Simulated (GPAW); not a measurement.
# KBr: what the settings do to the optical spectrum

How far do the settings move the optical read-outs of KBr?

Main program and level: GPAW 26.7.0; DFT, PBE, plane-wave PAW (GPAW data sets), scalar-relativistic, RPA, optical limit.

Report form: the programs' logs are mostly left out.

## 1. Set-up

The structure is cubic, space group Fm-3m (No. 225). The conventional cell has a = 6.600 Å, b = 6.600 Å, c = 6.600 Å, α = 90.00°, β = 90.00°, γ = 90.00°. Br has 6 K at 3.30 Å nearest. K has 6 Br at 3.30 Å nearest. Farther neighbours and most contacts between anions are not listed.

## 2. Ground state

The self-consistent density comes first; it also tells whether there is a gap, which decides the occupations and the need for a Drude term.

This step: DFT, PBE, plane-wave PAW (GPAW data sets), scalar-relativistic, ground state (GPAW 26.7.0).

gs.py reads:

```python
from ase import Atoms
from ase.dft.bandgap import bandgap
from gpaw import GPAW, PW, FermiDirac

atoms = Atoms(['Br', 'K'],
              cell=[[0.000000000000, 3.300000000000, 3.300000000000],
                    [3.300000000000, 0.000000000000, 3.300000000000],
                    [3.300000000000, 3.300000000000, 0.000000000000]],
              scaled_positions=[[0.500000000000, 0.500000000000, 0.500000000000],
                                [0.000000000000, 0.000000000000, 0.000000000000]],
              pbc=[True, True, True])
atoms.calc = GPAW(mode=PW(450), xc='PBE', kpts={'size': (6, 6, 6), 'gamma': True},
                  occupations=FermiDirac(0.05), maxiter=150, txt='gs.txt')
print('energy (eV)', atoms.get_potential_energy())
print('Fermi level (eV)', atoms.calc.get_fermi_level())
print('valence electrons', atoms.calc.get_number_of_electrons())
print('gap (eV)', bandgap(atoms.calc, output=None)[0])
print('direct gap (eV)', bandgap(atoms.calc, direct=True, output=None)[0])
atoms.calc.write('gs.gpw')
```

Run with:

```bash
OMP_NUM_THREADS=1 python gs.py
```

The job ended after 4.6 s (1 thread of Arm Neoverse V2, shared host; peak memory 0.14 GiB).

Read-outs, printed or worked out from the files:

| Item | Value |
| --- | --- |
| energy | -6.361 eV |
| Fermi energy | 1.613 eV |
| gap on the k-mesh | 4.441 eV |
| direct gap on the mesh | 4.441 eV |
| electrons | 16 |

There is a gap, 4.44 eV on this mesh (points off the mesh can give less), so no carriers' term is needed.

## 3. Bands for the response

At the fixed density, many empty bands are solved on the mesh of the response, since the spectrum sums over them.

This step: DFT, PBE, plane-wave PAW (GPAW data sets), scalar-relativistic, bands at fixed density (GPAW 26.7.0).

nscf.py reads:

```python
from ase.dft.bandgap import bandgap
from gpaw import GPAW, FermiDirac

calc = GPAW('gs.gpw').fixed_density(kpts={'size': (16, 16, 16), 'gamma': True}, nbands=49, convergence={'bands': 43},
                                    occupations=FermiDirac(0.001), txt='nscf.txt')
print('gap (eV)', bandgap(calc, output=None)[0])
print('direct gap (eV)', bandgap(calc, direct=True, output=None)[0])
print('top band over the Fermi level (eV)', min(calc.get_eigenvalues(kpt=k)[42] for k in range(len(calc.get_ibz_k_points()))) - calc.get_fermi_level())
calc.write('full.gpw', mode='all')
```

Run with:

```bash
OMP_NUM_THREADS=1 python nscf.py
```

Run time: 3.9 min. Hardware: 1 thread; peak memory 0.36 GiB.

## 4. Dielectric function, RPA

Transitions between filled and empty bands, summed over the zone, give the optical response, so mesh, band count and broadening shape it.

The induced potential is part of this response.

This step: DFT, PBE, plane-wave PAW (GPAW data sets), scalar-relativistic, RPA, optical limit (GPAW 26.7.0).

df.py reads:

```python
from gpaw.response.df import DielectricFunction

df = DielectricFunction('full.gpw', frequencies={'type': 'nonlinear', 'domega0': 0.03, 'omega2': 8},
                        ecut=50,
                        eta=0.1,
                        nbands=43,
                        txt='df.txt')
for direction in ['x']:
    df.get_dielectric_function(xc='RPA', direction=direction, filename=f'df_{direction}.csv')
```

Run with:

```bash
OMP_NUM_THREADS=1 python df.py
```

Elapsed: 26 s, on 1 thread; peak memory 0.3 GiB.

Numbers from this step:

```
electronic dielectric constant ε∞, mean over x, y and z (by symmetry where fewer were run) : 2.357
main peak of Im epsilon, first axis                                                        : 7.281 eV
```

The Im ε, E ∥ x has structure finer than the step of the table below, so its rows give means over 0.5 eV, whole bins alone (the curve runs from 0 to 19.9 eV). Peaks (eV: height): 7.27: 2.98, 9.89: 2.50, 16.34: 1.33.

Values under the direct gap are tails of Lorentzian lines. Im ε, E ∥ x against photon energy; means over each step:

photon energy (eV), Im ε, E ∥ x and a bar:
```
      0.5       0.00 
      1.0       0.00 
      1.5       0.01 
      2.0       0.01 
      2.5       0.01 
      3.0       0.02 
      3.5       0.03 
      4.0       0.05 #
      4.5       0.22 ##
      5.0       0.53 ######
      5.5       0.72 ########
      6.0       0.97 ###########
      6.5       1.66 ###################
      7.0       2.64 ##############################
      7.5       2.66 ##############################
      8.0       1.79 ####################
      8.5       1.29 ###############
      9.0       1.52 #################
      9.5       2.26 #########################
     10.0       2.46 ############################
     10.5       2.29 ##########################
     11.0       1.73 ####################
     11.5       0.98 ###########
     12.0       0.86 ##########
     12.5       0.88 ##########
     13.0       0.57 ######
     13.5       0.27 ###
     14.0       0.20 ##
     14.5       0.42 #####
     15.0       0.63 #######
     15.5       0.86 ##########
     16.0       0.98 ###########
     16.5       1.11 ############
     17.0       0.66 #######
     17.5       0.56 ######
     18.0       0.65 #######
     18.5       0.81 #########
     19.0       0.88 ##########
     19.5       0.73 ########
```

## 5. Tetrahedron sum

Another way to do the sum over the zone.

Changes to df.py since step 4:

```diff
@@ -6,2 +6,3 @@
                         nbands=43,
+                        integrationmode='tetrahedron integration',
                         txt='df.txt')
```

Run with:

```bash
OMP_NUM_THREADS=1 python df.py
```

Elapsed: 29 s, on 1 thread; peak memory 0.31 GiB.

Numbers from this step:

- electronic dielectric constant ε∞, mean over x, y and z (by symmetry where fewer were run): 2.354
- main peak of Im epsilon, first axis: 7.307 eV

The tetrahedron sum gives smoother curves; where it departs from the point sum, at least one of the two isn't converged on this mesh.

The Im ε has structure finer than the step of the table below, so its rows give means over 1 eV, whole bins alone (the curve runs from 0 to 19.9 eV). Peaks (eV: height): base run 7.3: 2.98, 9.9: 2.50, 16.3: 1.33; tetrahedron sum 7.3: 2.99, 9.9: 2.51, 16.3: 1.29, 18.6: 0.903.

The runs together. Table of Im ε by photon energy; means over each step:

| photon energy (eV) | base run | tetrahedron sum |
| --- | --- | --- |
| 1 | 0.00378 | 0.00375 |
| 2 | 0.00870 | 0.00861 |
| 3 | 0.0175 | 0.0172 |
| 4 | 0.0609 | 0.0542 |
| 5 | 0.502 | 0.493 |
| 6 | 1.04 | 1.04 |
| 7 | 2.51 | 2.53 |
| 8 | 1.86 | 1.86 |
| 9 | 1.61 | 1.59 |
| 10 | 2.40 | 2.39 |
| 11 | 1.68 | 1.71 |
| 12 | 0.893 | 0.873 |
| 13 | 0.579 | 0.582 |
| 14 | 0.252 | 0.249 |
| 15 | 0.649 | 0.640 |
| 16 | 1.01 | 1.01 |
| 17 | 0.707 | 0.716 |
| 18 | 0.659 | 0.660 |
| 19 | 0.853 | 0.849 |

ε∞ hardly moves (2.357 to 2.354) and the main peak goes from 7.28 to 7.31 eV, at about the same cost with the bands' step included (this step alone took 29 s, against 26 s).

## 6. Scissors of 1.5 eV

The gap is opened by hand; the transitions move up and the static response falls.

Changes to df.py since step 5:

```diff
@@ -6,3 +6,3 @@
                         nbands=43,
-                        integrationmode='tetrahedron integration',
+                        eshift=1.5,
                         txt='df.txt')
```

Run with:

```bash
OMP_NUM_THREADS=1 python df.py
```

Wall time 26 s (1 thread); peak memory 0.3 GiB.

Numbers from this step:

| Quantity | Value |
| --- | --- |
| electronic dielectric constant ε∞, mean over x, y and z (by symmetry where fewer were run) | 2.187 |
| main peak of Im epsilon, first axis | 8.784 eV |
| centre of weight of the strongest loss peak in the window | 13.90 eV |

The Im ε has structure finer than the step of the table below, so its rows give means over 0.5 eV, whole bins alone (the curve runs from 0 to 19.9 eV). Peaks (eV: height): base run 7.27: 2.98, 9.89: 2.50, 16.34: 1.33; scissors of 1.5 eV 8.77: 3.00, 11.40: 2.52, 17.83: 1.34.

The runs together. The Im ε by photon energy; means over each step:

| photon energy (eV) | base run | scissors of 1.5 eV |
| --- | --- | --- |
| 0.5 | 0.00182 | 0.00105 |
| 1.0 | 0.00375 | 0.00214 |
| 1.5 | 0.00594 | 0.00332 |
| 2.0 | 0.00860 | 0.00464 |
| 2.5 | 0.0121 | 0.00619 |
| 3.0 | 0.0171 | 0.00807 |
| 3.5 | 0.0255 | 0.0105 |
| 4.0 | 0.0462 | 0.0137 |
| 4.5 | 0.216 | 0.0186 |
| 5.0 | 0.528 | 0.0269 |
| 5.5 | 0.720 | 0.0476 |
| 6.0 | 0.970 | 0.218 |
| 6.5 | 1.66 | 0.530 |
| 7.0 | 2.64 | 0.724 |
| 7.5 | 2.66 | 0.975 |
| 8.0 | 1.79 | 1.67 |
| 8.5 | 1.29 | 2.65 |
| 9.0 | 1.52 | 2.67 |
| 9.5 | 2.26 | 1.81 |
| 10.0 | 2.46 | 1.30 |
| 10.5 | 2.29 | 1.53 |
| 11.0 | 1.73 | 2.27 |
| 11.5 | 0.983 | 2.48 |
| 12.0 | 0.860 | 2.32 |
| 12.5 | 0.884 | 1.77 |
| 13.0 | 0.566 | 1.00 |
| 13.5 | 0.270 | 0.876 |
| 14.0 | 0.204 | 0.897 |
| 14.5 | 0.420 | 0.579 |
| 15.0 | 0.633 | 0.277 |
| 15.5 | 0.861 | 0.208 |
| 16.0 | 0.980 | 0.425 |
| 16.5 | 1.11 | 0.639 |
| 17.0 | 0.656 | 0.872 |
| 17.5 | 0.563 | 0.997 |
| 18.0 | 0.654 | 1.13 |
| 18.5 | 0.814 | 0.677 |
| 19.0 | 0.881 | 0.575 |
| 19.5 | 0.732 | 0.665 |

ε∞ goes from 2.36 to 2.19 and the main peak goes from 7.28 to 8.78 eV, at about the same cost with the bands' step included (this step alone took 26 s, against 26 s).

## 7. Another setting tried

In this try the input is made faulty on purpose, to show what that does.

This step: DFT, PBE, plane-wave PAW (GPAW data sets), scalar-relativistic, linear-response TDDFT with the alda2 kernel, optical limit (GPAW 26.7.0).

df.py reads:

```python
from gpaw.response.df import DielectricFunction

df = DielectricFunction('full.gpw', frequencies={'type': 'nonlinear', 'domega0': 0.03, 'omega2': 8},
                        ecut=50,
                        eta=0.1,
                        nbands=43,
                        txt='df.txt')
for direction in ['x']:
    df.get_dielectric_function(xc='ALDA2', direction=direction, filename=f'df_{direction}.csv')
```

Run with:

```bash
OMP_NUM_THREADS=1 python df.py
```

It took 26 s on 1 thread; peak memory 0.3 GiB.

The run ended with an error.

The fault put into the input: a kernel that the program lacks.

The cure is a kernel that the program knows, such as RPA or ALDA.

## 8. ALDA kernel

The adiabatic LDA kernel adds short-range exchange and correlation to the response; in crystals it binds no excitons.

This step: DFT, PBE, plane-wave PAW (GPAW data sets), scalar-relativistic, linear-response TDDFT with the ALDA kernel, optical limit (GPAW 26.7.0).

Changes to df.py since step 7:

```diff
@@ -8,2 +8,2 @@
 for direction in ['x']:
-    df.get_dielectric_function(xc='ALDA2', direction=direction, filename=f'df_{direction}.csv')
+    df.get_dielectric_function(xc='ALDA', direction=direction, filename=f'df_{direction}.csv')
```

Run with:

```bash
OMP_NUM_THREADS=1 python df.py
```

The job ended after 27 s (1 thread; peak memory 0.61 GiB).

Numbers from this step:

| Quantity | Value |
| --- | --- |
| electronic dielectric constant ε∞, mean over x, y and z (by symmetry where fewer were run) | 2.561 |
| main peak of Im epsilon, first axis | 6.894 eV |

The Im ε has structure finer than the step of the table below, so its rows give means over 1 eV, whole bins alone (the curve runs from 0 to 19.9 eV). Peaks (eV: height): base run 7.3: 2.98, 9.9: 2.50, 16.3: 1.33; ALDA kernel 6.9: 3.74, 9.4: 3.12, 15.2: 1.26, 18.6: 0.994.

The runs together. Table of Im ε by photon energy; means over each step:

| photon energy (eV) | base run | ALDA kernel |
| --- | --- | --- |
| 1 | 0.00378 | 0.00477 |
| 2 | 0.00870 | 0.0111 |
| 3 | 0.0175 | 0.0227 |
| 4 | 0.0609 | 0.0823 |
| 5 | 0.502 | 0.715 |
| 6 | 1.04 | 1.62 |
| 7 | 2.51 | 3.19 |
| 8 | 1.86 | 1.71 |
| 9 | 1.61 | 2.07 |
| 10 | 2.40 | 2.82 |
| 11 | 1.68 | 1.35 |
| 12 | 0.893 | 0.806 |
| 13 | 0.579 | 0.558 |
| 14 | 0.252 | 0.351 |
| 15 | 0.649 | 0.990 |
| 16 | 1.01 | 1.11 |
| 17 | 0.707 | 0.506 |
| 18 | 0.659 | 0.726 |
| 19 | 0.853 | 0.881 |

ε∞ goes from 2.36 to 2.56 and the main peak goes from 7.28 to 6.89 eV, at about the same cost with the bands' step included (this step alone took 27 s, against 26 s).

## 9. Broadening, 0.5 eV

Only the lines' width or shape changes, not the transitions.

This step: DFT, PBE, plane-wave PAW (GPAW data sets), scalar-relativistic, RPA, optical limit (GPAW 26.7.0).

df.py reads:

```python
from gpaw.response.df import DielectricFunction

df = DielectricFunction('full.gpw', frequencies={'type': 'nonlinear', 'domega0': 0.03, 'omega2': 8},
                        ecut=50,
                        eta=0.5,
                        nbands=43,
                        txt='df.txt')
for direction in ['x']:
    df.get_dielectric_function(xc='RPA', direction=direction, filename=f'df_{direction}.csv')
```

Run with:

```bash
OMP_NUM_THREADS=1 python df.py
```

It took 26 s on 1 thread; peak memory 0.3 GiB.

Read-outs, printed or worked out from the files:

```
electronic dielectric constant ε∞, mean over x, y and z (by symmetry where fewer were run) : 2.352
main peak of Im epsilon, first axis                                                        : 7.297 eV
```

The Im ε has structure finer than the step of the table below, so its rows give means over 1 eV, whole bins alone (the curve runs from 0 to 19.9 eV). Peaks (eV: height): base run 7.3: 2.98, 9.9: 2.50, 16.3: 1.33; broadening, 0.5 eV 7.3: 2.11, 10.0: 2.02, 16.3: 0.907.

The runs together. Table of Im ε by photon energy; means over each step:

| photon energy (eV) | base run | broadening, 0.5 eV |
| --- | --- | --- |
| 1 | 0.00378 | 0.0187 |
| 2 | 0.00870 | 0.0428 |
| 3 | 0.0175 | 0.0847 |
| 4 | 0.0609 | 0.203 |
| 5 | 0.502 | 0.559 |
| 6 | 1.04 | 1.11 |
| 7 | 2.51 | 1.93 |
| 8 | 1.86 | 1.77 |
| 9 | 1.61 | 1.66 |
| 10 | 2.40 | 1.98 |
| 11 | 1.68 | 1.54 |
| 12 | 0.893 | 0.966 |
| 13 | 0.579 | 0.647 |
| 14 | 0.252 | 0.449 |
| 15 | 0.649 | 0.652 |
| 16 | 1.01 | 0.863 |
| 17 | 0.707 | 0.742 |
| 18 | 0.659 | 0.687 |
| 19 | 0.853 | 0.748 |

ε∞ hardly moves (2.357 to 2.352) and the main peak goes from 7.28 to 7.30 eV, at about the same cost with the bands' step included (this step alone took 26 s, against 26 s).

## 10. The ladder

Missteps, static runs and runs along another axis are left out of this table.

Times include the step that made the bands; memory is that of the last step alone.

Times are for 1 thread of Arm Neoverse V2, shared host. Results by setting:

| no. | run | electronic dielectric constant ε∞, mean over x, y and z (by symmetry where fewer were run) | main peak of Im epsilon, first axis (eV) | time | memory (GiB) |
| --- | --- | --- | --- | --- | --- |
| 1 | dielectric function, RPA | 2.357 | 7.281 | 4.4 min | 0.3 |
| 2 | tetrahedron sum | 2.354 | 7.307 | 4.4 min | 0.31 |
| 3 | scissors of 1.5 eV | 2.187 | 8.784 | 4.4 min | 0.3 |
| 4 | ALDA kernel | 2.561 | 6.894 | 4.4 min | 0.61 |
| 5 | broadening, 0.5 eV | 2.352 | 7.297 | 4.4 min | 0.3 |

## 11. What came out

| Quantity | Value |
| --- | --- |
| electronic dielectric constant ε∞, mean over x, y and z (by symmetry where fewer were run) (RPA) | 2.36 |
| main peak of Im epsilon, first axis | 7.28 eV |

**Reading.** ε∞, missteps apart, moves most in “ALDA kernel” (+9 %) and “scissors of 1.5 eV” (-7 %). It changes by under 1 % in “broadening, 0.5 eV” and “tetrahedron sum”. On the mesh the gap is 4.44 eV and the least direct gap 4.44 eV. Across the runs of step 10 the electronic dielectric constant ε∞, mean over x, y and z (by symmetry where fewer were run) runs from 2.19 (scissors of 1.5 eV) to 2.56 (ALDA kernel). In the base spectrum excitons and phonon-assisted transitions are missing; PBE gaps are as a rule too small, which pulls the onset down and ε∞ up. The sum runs over mesh points, so small or evenly spaced maxima can still be ripples of the mesh.

[Machine, clock and banner lines and Python warnings are left out of the logs.]

[Logs are printed without paths, hosts, clocks, repeated set-up lines and the standing remarks that a program may print on its own settings, such as how far it seeks lower states.]

[Hosts, paths, dates, database ids (printed as entryN), source tags and the programs' standing remarks are cut or masked in the printed files.]
